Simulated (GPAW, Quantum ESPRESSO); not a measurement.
# Near-edge structure at the O K edge of IrO2 (P4_2/mnm), part 3 of 5

Aim: the O K edge of IrO2 (P4_2/mnm) by two routes, a Lanczos recursion (XSpectra) and a sum over empty bands (GPAW), to see which features are robust.

Quantum ESPRESSO 7.5 and GPAW 26.7.0; core-hole supercells, plane-wave PAW LDA.

So far. Step 2 (The field without a hole (Quantum ESPRESSO)): The mesh shows no gap, so the system is treated as a metal and the core electron is put at the Fermi level (neutral cell). Step 3 (Spectrum without a core hole, O atom 3 (Quantum …): Main maxima below 24 eV (height): 0.3 eV (1.31), 3.8 eV (2.17), 10.7 eV (1.62), 12.8 eV (1.36), 14.0 eV (1.25) and 22.0 eV (0.69).

### Step 8. Spectrum with XCH, O atom 3 (Quantum ESPRESSO)

Level of this step: X-ray absorption near-edge structure, plane-wave PAW LDA, one-electron final states by a Lanczos continued fraction (Quantum ESPRESSO).

The Lanczos recursion gives the spectrum without computing empty bands; each polarisation needs a run of its own on the full k mesh. xe0 is set between filled and empty states, and states below it are cut, here at the Fermi level, which holds the excited electron. The file of filecore holds the core orbital, taken from the hole-free data set.

xspectra.in reads:

```
&input_xspectra
   calculation='xanes_dipole', edge='K'
   prefix='x', outdir='tmp', xiabs=2, xe0=11.5284
   xonly_plot=.false., x_save_file='xanes.sav'
   xniter=3000, xcheck_conv=20, xerror=0.005
   xcoordcrys=.false., xepsilon(1)=1, xepsilon(2)=0, xepsilon(3)=0
/
&plot
   xnepoint=413, xemin=-10, xemax=45, terminator=.true., cut_occ_states=.true.
   xgamma=0.4
/
&pseudos
   filecore='../O.wfc'
/
&cut_occ
   cut_desmooth=0.1, cut_stepl=0.05, cut_stepu=0.05, cut_ierror=1e-5
/
7 7 7 0 0 0
```

xspectra_1.in, as its differences from xspectra.in of step 8:

```diff
@@ -5,3 +5,3 @@
    xniter=3000, xcheck_conv=20, xerror=0.005
-   xcoordcrys=.false., xepsilon(1)=1, xepsilon(2)=0, xepsilon(3)=0
+   xcoordcrys=.false., xepsilon(1)=0, xepsilon(2)=0, xepsilon(3)=1
 /
```

Started as:

```bash
> OMP_NUM_THREADS=1 mpirun --oversubscribe --bind-to none -np 4 xspectra.x -nk 4 -in xspectra.in > xspectra.out
```

Numbers of over 12 decimals in the logs are rounded to 6 here.

What it wrote:

```text
     [... banner and references ...]
Reading input_file

     calculation: xanes_dipole

     xepsilon  [cartesian coordinates]:   1.000000   0.000000   0.000000

     xonly_plot: FALSE
        => complete calculation: Lanczos + spectrum plot

     filecore (core-wavefunction file): ../O.wfc

     main plot parameters:
        cut_occ_states: TRUE
        gamma_mode:  constant
        -> using xgamma [eV]:  0.40
        xemin [eV]: -10.00
        xemax [eV]:  45.00
        xnepoint:  413
        xe0 [eV]:  11.528400 (energy zero read in input file)

     WARNING: variable ef_r is obsolete

                      Reading SCF save directory: x.save

     tmp/x.save/

     Exchange-correlation= PZ
                           (   1   1   0   0   0   0   0)

     G-vector sticks info

                           Getting the Fermi energy

     From SCF save directory:
        ehomo [eV]:   11.8809 (highest occupied level)
        elumo [eV]:   11.9426 (lowest occupied level)
        ef    [eV]:   11.8809

     -> ef (in eV) will be written in x_save_file

                           Energy zero of the spectrum

     -> ef will NOT be used as energy zero of the spectrum
       (because xe0 read in input file)

     G-vector sticks info

     bravais-lattice index     =            0
     lattice parameter (alat)  =      10.3974  a.u.
     unit-cell volume          =     865.2271 (a.u.)^3
     number of atoms/cell      =           12
     number of atomic types    =            3
     number of electrons       =        85.00
     number of Kohn-Sham states=           53
     kinetic-energy cutoff     =      50.0000  Ry
     charge density cutoff     =     360.0000  Ry
     Exchange-correlation= PZ
                           (   1   1   0   0   0   0   0)

     celldm(1)=  10.397389  celldm(2)=   0.000000  celldm(3)=   0.000000
     celldm(4)=   0.000000  celldm(5)=   0.000000  celldm(6)=   0.000000

     crystal axes: (cart. coord. in units of alat)
               a(1) = (   0.818802   0.000000   0.574076 )
               a(2) = (   0.000000   0.818802   0.574076 )
               a(3) = (  -0.818802   0.000000   0.574076 )

     reciprocal axes: (cart. coord. in units 2 pi/alat)
               b(1) = (  0.610648 -0.610648  0.870965 )
               b(2) = (  0.000000  1.221296 -0.000000 )
               b(3) = ( -0.610648 -0.610648  0.870965 )

     PseudoPot. #1 for Ir:     Pseudo is Projector augmented-wave + core cor, Zval =  9.0

     ../pp/O.lda-n-kjpaw-1sch.UPF
     Pseudo is Projector augmented-wave + core cor, Zval =  7.0
     Shape of augmentation charge: PSQ
     Using radial grid of 1095 points,  4 beta functions with:
                l(1) =   0
                l(2) =   0
                l(3) =   1
                l(4) =   1
     Q(r) pseudized with 0 coefficients

     ../pp/O.lda-n-kjpaw.UPF
     Pseudo is Projector augmented-wave + core cor, Zval =  6.0
     Shape of augmentation charge: PSQ
     Using radial grid of 1095 points,  4 beta functions with:
                l(1) =   0
                l(2) =   0
                l(3) =   1
                l(4) =   1
     Q(r) pseudized with 0 coefficients

     atomic species   valence    mass     pseudopotential
     Ir                9.00     1.00000     Ir( 1.00)
     O0                7.00     1.00000     O ( 1.00)
     O                 6.00     1.00000     O ( 1.00)

      4 Sym. Ops. (no inversion) found

   Cartesian axes

     site n.     atom                  positions (alat units)
         1        Ir     tau(   1) = (  -0.4094011   0.4094011   0.8611136  )
         2        Ir     tau(   2) = (   0.4094011   0.4094011   0.8611136  )
         3        Ir     tau(   3) = (   0.0000000   0.0000000   0.0000000  )
         4        Ir     tau(   4) = (   0.0000000   0.0000000   0.5740757  )
         5        O0     tau(   5) = (  -0.1574557   0.1574557   0.8611136  )
         6        O      tau(   6) = (  -0.1574557   0.1574557   0.2870379  )
         7        O      tau(   7) = (  -0.2519454   0.5668568   0.5740757  )
         8        O      tau(   8) = (  -0.2519454   0.5668568   1.1481515  )
         9        O      tau(   9) = (   0.1574557   0.6613465   1.4351894  )
        10        O      tau(  10) = (   0.1574557   0.6613465   0.8611136  )
        11        O      tau(  11) = (  -0.5668568   0.2519454   0.5740757  )
        12        O      tau(  12) = (   0.2519454   0.2519454   0.5740757  )

     number of k points=   343  Marzari-Vanderbilt smearing, width (Ry)=  0.0150

     Number of k-points >= 100: set verbosity='high' to print them.

     Dense  grid:    99809 G-vectors     FFT dimensions: (  64,  64,  64)

     Smooth grid:    41315 G-vectors     FFT dimensions: (  48,  48,  48)

     The potential is recalculated from file :
     tmp/x.save/charge-density

     Starting wfcs are   68 atomic wfcs
     Checking if some PAW data can be deallocated...

               Reading core wavefunction file for the absorbing atom

     ../O.wfc successfully read

                              Attributing the PAW radii
                     for the absorbing atom [units: Bohr radius]

        PAW proj 1: r_paw(l= 0)= 1.95  (1.5*r_cut)
        PAW proj 2: r_paw(l= 0)= 1.95  (1.5*r_cut)
        PAW proj 3: r_paw(l= 1)= 2.03  (1.5*r_cut)
        PAW proj 4: r_paw(l= 1)= 2.03  (1.5*r_cut)

        NB: The calculation will not necessary use all these r_paw values.
            - For a edge in the electric-dipole approximation,
              only the r_paw(l=1) values are used.
            - For a K edge in the electric-quadrupole approximation,
              only the r_paw(l=2) values are used.

            - For a L2 or L3 edge in the electric-quadrupole approximation,

              all projectors (s, p and d) are used.

                          Starting XANES calculation
                     in the electric dipole approximation

     Method of calculation based on the Lanczos recursion algorithm
        - STEP 1: Construction of a kpoint-dependent Lanczos basis,
          in which the Hamiltonian is tridiagonal (each 'iter'
          corresponds to the calculation of one more Lanczos vector)
        - STEP 2: Calculation of the cross-section as a continued fraction
          averaged over the k-points.

     ... Begin STEP 1 ...

        Radial transition matrix element(s) used in the calculation of the
        initial vector of the Lanczos basis (|tilde{phi}_abs> normalized)
        | For PAW proj. (l=1) #1: radial matrix element =   0.161351071
        | For PAW proj. (l=1) #2: radial matrix element =   0.207521030

NB: the    86 k-point are not all listed below because npool=  4
        |-------------------------------------------------------------
        ! k-point #     1:  ( 0.0000,  0.0000,  0.0000),  0.0058,   1
        |-------------------------------------------------------------
 okvan= T
        |   Norm of the initial Lanczos vector: 0.11108324E+00
        |   Estimated error at iter     20:   1.00547025
        |   Estimated error at iter     40:   0.47292993
        |   Estimated error at iter     60:   0.36285021
        |   Estimated error at iter     80:   0.25150731
        |   Estimated error at iter    100:   0.10671733
[...]
!   => CONVERGED at iter    320 with error=  0.00364470
        |-------------------------------------------------------------
        ! k-point #     2:  (-0.0872, -0.0872,  0.1244),  0.0058,   1
        |-------------------------------------------------------------
 okvan= T
        |   Norm of the initial Lanczos vector: 0.11108212E+00
[...]
!   => CONVERGED at iter    360 with error=  0.00272935
        |-------------------------------------------------------------
     [... 83 further k-points ...]
        ! k-point #    86:  (-0.0000,  0.6979,  0.2488),  0.0058,   1
        |-------------------------------------------------------------
 okvan= T
        |   Norm of the initial Lanczos vector: 0.11105597E+00
[...]
|   Estimated error at iter    240:   0.01332503
        |   Estimated error at iter    260:   0.00830226
        |   Estimated error at iter    280:   0.01535510
        !   => CONVERGED at iter    300 with error=  0.00451799

     Results of STEP 1 successfully written in x_save_file
     x_save_file name:
     ->  xanes.sav
     x_save_file version:  2

     ... End STEP 1 ...

     ... Begin STEP 2 ...

     The spectrum is calculated using the following parameters:
        xe0 [eV]:   11.5284
        the occupied states are elimintate from the spectrum
        xemin [eV]: -10.00
        xemax [eV]:  45.00
        xnepoint:  413
        constant broadening parameter [eV]:    0.400
        Core level energy [eV]:  -543.1
         (from electron binding energy of neutral atoms in X-ray data booklet)

     Cross-section successfully written in xanes.dat

     ... End STEP 2 ...

                                END JOB XSpectra
```

Wall time 3.6 min (4 MPI ranks of Intel Xeon 6975P-C (Granite Rapids), shared host); peak memory 0.16 GiB; 14 min of CPU time.

The O K spectrum, O atom 3, excited-electron core hole (neutral cell) (energy from the energy zero of the input (xe0, at the border of filled and empty states); intensity scaled to a mean of 1 over the first 20 eV; the points at xe0, where the cut of filled states can leave a spike, are interpolated; polarised curves are means over the symmetry-equivalent atoms):

```
E (eV)  isotropic  ε ⊥ c  ε ∥ c
  -2.0       0.07   0.06   0.09
  -1.4       0.09   0.08   0.12
  -0.8       0.14   0.12   0.18
  -0.2       0.29   0.27   0.33
   0.4       0.53   0.47   0.64
   1.0       1.02   0.70   1.64
   1.6       1.67   1.12   2.76
   2.2       2.10   1.57   3.16
   2.8       2.40   1.81   3.57
   3.4       1.68   1.63   1.78
   4.0       0.92   0.92   0.92
   4.6       0.56   0.58   0.54
   5.2       0.43   0.43   0.42
   5.8       0.43   0.41   0.49
   6.4       0.58   0.54   0.66
   7.0       0.81   0.76   0.90
   7.6       1.23   1.16   1.38
   8.2       1.66   1.48   2.02
   8.8       1.78   1.55   2.25
   9.4       1.53   1.29   2.02
  10.0       1.51   1.26   2.00
  10.6       1.33   1.20   1.58
  11.2       1.11   1.09   1.14
  11.8       1.12   1.26   0.85
  12.4       1.32   1.66   0.65
  13.0       1.12   1.43   0.50
  13.6       1.07   1.37   0.47
  14.2       0.86   1.06   0.45
  14.8       0.68   0.81   0.43
  15.4       0.58   0.65   0.44
  16.0       0.54   0.58   0.46
  16.6       0.49   0.46   0.57
  17.2       0.48   0.38   0.67
  17.8       0.45   0.33   0.68
  18.4       0.40   0.32   0.56
  19.0       0.39   0.35   0.47
  19.6       0.48   0.49   0.44
  20.2       0.58   0.66   0.43
  20.8       0.58   0.70   0.35
  21.4       0.79   1.00   0.39
  22.0       0.73   0.87   0.45
  22.6       0.58   0.67   0.41
  23.2       0.58   0.65   0.45
  23.8       0.52   0.52   0.53
  24.4       0.55   0.49   0.68
  25.0       0.70   0.65   0.81
  25.6       0.80   0.80   0.79
  26.2       0.74   0.77   0.70
  26.8       0.63   0.63   0.63
  27.4       0.56   0.48   0.72
  28.0       0.61   0.48   0.87
  28.6       0.71   0.57   0.99
  29.2       0.71   0.58   0.95
  29.8       0.65   0.55   0.86
  30.4       0.67   0.55   0.93
  31.0       0.82   0.62   1.21
  31.6       0.86   0.65   1.28
```

Main maxima below 24 eV (height): 2.7 eV (2.43), 8.6 eV (1.82), 12.3 eV (1.33) and 21.6 eV (0.83). 

The total-energy difference is 534.42 eV. One term is added: -8.83 eV, since the hole is spin-paired here and a spin-polarised one costs that much less in the free atom (computed apart). The photon energy is then 525.59 eV. The functional leaves an error in such absolute values: in the free atom LDA prices this hole 4.1 eV below PBE (computed apart), and PBE is itself good to a few eV.

### Step 9. Another broadening

The final state's lifetime shortens with energy, so measured features broaden above the edge; the saved Lanczos coefficients are redrawn with a width that grows.

xspectra_plot.in reads:

```
&input_xspectra
   calculation='xanes_dipole', edge='K'
   prefix='x', outdir='tmp', xiabs=2, xe0=11.5284
   xonly_plot=.true., x_save_file='xanes.sav'
   xniter=3000, xcheck_conv=20, xerror=0.005
   xcoordcrys=.false., xepsilon(1)=1, xepsilon(2)=0, xepsilon(3)=0
/
&plot
   xnepoint=413, xemin=-10, xemax=45, terminator=.true., cut_occ_states=.true.
   gamma_mode='variable', gamma_energy(1)=4, gamma_energy(2)=25, gamma_value(1)=0.3, gamma_value(2)=2.5
/
&pseudos
   filecore='../O.wfc'
/
&cut_occ
   cut_desmooth=0.1, cut_stepl=0.05, cut_stepu=0.05, cut_ierror=1e-5
/
7 7 7 0 0 0
```

Started as:

```bash
> OMP_NUM_THREADS=1 xspectra.x -in xspectra_plot.in > xspectra_plot.out
```

What it wrote:

```text
     [... banner and references ...]
Reading input_file
     -------------------------------------------------------------------------

     calculation: xanes_dipole

     xonly_plot: TRUE
        => only the spectrum plot

     main plot parameters:
        cut_occ_states: TRUE
        gamma_mode:  variable
        -> first, constant up to point ( 4.00, 0.30) [eV]
        -> then, linear up to point (25.00, 2.50) [eV]
        -> finally, constant up to xemax
        xemin [eV]: -10.00
        xemax [eV]:  45.00
        xnepoint:  413
[...]
xemin [eV]: -10.00
        xemax [eV]:  45.00
        xnepoint:  413
        energy-dependent broadening parameter:
         -> first, constant up to point ( 4.00, 0.30) [eV]
         -> then, linear up to point (25.00, 2.50) [eV]
         -> finally, constant up to xemax
        Core level energy [eV]:  -543.1
         (from electron binding energy of neutral atoms in X-ray data booklet)

     Cross-section successfully written in xanes.dat

     -------------------------------------------------------------------------
                                END JOB XSpectra
     -------------------------------------------------------------------------
[key lines of the parts left out:]
Fermi level [eV]:  11.8809
```

It took 7 s on 1 MPI rank; peak memory 0.05 GiB.

With a Lorentzian half width 0.3 eV up to 4 eV, rising linearly to 2.5 eV at 25 eV, the maxima are 2.7 eV (2.65) and 8.7 eV (1.53).

### Step 10. Ground state of the crystal (GPAW)

The second program starts from its own ground state, on the same cell and functional.

scf.py reads:

```python
import numpy as np
from ase import Atoms
from ase.parallel import parprint, paropen
from gpaw import GPAW, PW, FermiDirac, Mixer, MixerDif, setup_paths
from gpaw.test import gen
setup_paths.insert(0, '.')
gen('O', name='nch1s', xcname='LDA', corehole=(1, 0, 0), write_xml=True)
from gpaw.mpi import world
world.barrier()

atoms = Atoms('Ir2O4',
    cell=[[4.5051, 0, 0],
     [0, 4.5051, 0],
     [0, 0, 3.1586]],
    scaled_positions=[[0.5, 0.5, 0.5],
     [0, 0, 0],
     [0.8077, 0.1923, 0.5],
     [0.6923, 0.6923, 0],
     [0.1923, 0.8077, 0.5],
     [0.3077, 0.3077, 0]],
    pbc=True)
atoms.calc = calc = GPAW(legacy_gpaw=True, mode=PW(500, force_complex_dtype=True), xc='LDA', setups={2: 'nch1s'},
    kpts={'size': (6, 6, 8), 'gamma': True}, occupations=FermiDirac(0.05),
    charge=0, mixer=Mixer(0.1, 5, 50), maxiter=150,
    convergence={'density': 0.0001, 'eigenstates': 1e-6}, txt='scf.txt')
energy = atoms.get_potential_energy() + calc.get_reference_energy()
ef = calc.get_fermi_level()
out = dict(energy=energy, fermi=ef, forces=atoms.get_forces().tolist())
parprint(f'all-electron energy {energy:.4f} eV, Fermi level {ef:.4f} eV')
ev = np.array([[calc.get_eigenvalues(k, s) for k in range(len(calc.get_ibz_k_points()))] for s in range(calc.get_number_of_spins())])
out['homo'], out['lumo'], out['counts'] = ev[ev < ef].max(), ev[ev > ef].min(), sorted(set((ev < ef).sum((0, 2)).tolist()))
out['filled'] = (ev[:, 0] < ef).sum(1).tolist()
import json
with paropen('out.json', 'w') as f:
    json.dump(out, f)
```

Started as:

```bash
> OMP_NUM_THREADS=1 mpirun -n 4 gpaw python scf.py
```

What it wrote:

```text
Input parameters:
  convergence: {density: 0.0001,
                eigenstates: 1e-06}
  kpts: {gamma: True,
         size: (6, 6, 8)}
  maxiter: 150
  mixer: {backend: pulay,
          beta: 0.1,
          method: separate,
          nmaxold: 5,
          weight: 50}
  mode: {ecut: 500.0,
         force_complex_dtype: True,
         name: pw}
  occupations: {fixmagmom: False,
                name: fermi-dirac,
[...]
2s(2) :    -0.872866     1.079797
*s    :     0.127134
2p(4) :    -0.337925     0.876472
*p    :     0.662075
*d    :     0.000000
--------------------------------

Diagonalizing with gridspacing h=0.050

state   all-electron     PAW
-------------------------------
2s:      -0.872866    -0.873954
2p:      -0.337925    -0.341740
*d:                    0.050276
*f:                    0.077289
-------------------------------
all-electron energy -976585.6466 eV, Fermi level 8.5160 eV
[key lines of the parts left out:]
Converged after 11 iterations.
Dipole moment: (-0.000082, 0.000082, -0.000000) |e|*Ang
Free energy:    -49.549459
Fermi level: 8.51603
```

The mesh shows no gap, so the system is treated as a metal and the core electron is put at the Fermi level (neutral cell).

[end of part 3 of 5]

[Banner, clock and machine lines of the logs are left out without a mark of their own.]

[Logs are printed without paths, hosts, clocks, repeated set-up lines and the standing remarks that a program may print on its own settings, such as how far it seeks lower states.]

[Hosts, paths, dates, database ids (printed as entryN), source tags and the programs' standing remarks are cut or masked in the printed files.]

[Lists of maxima count a maximum above −3 eV only where it reaches 4 % of the highest in the window and stands out from its surroundings by 2 % of it (1.5 % where it reaches 55 %); shoulders and weaker maxima are passed over, and of the rest the first, up to two pre-edge ones and the few strongest are named.]
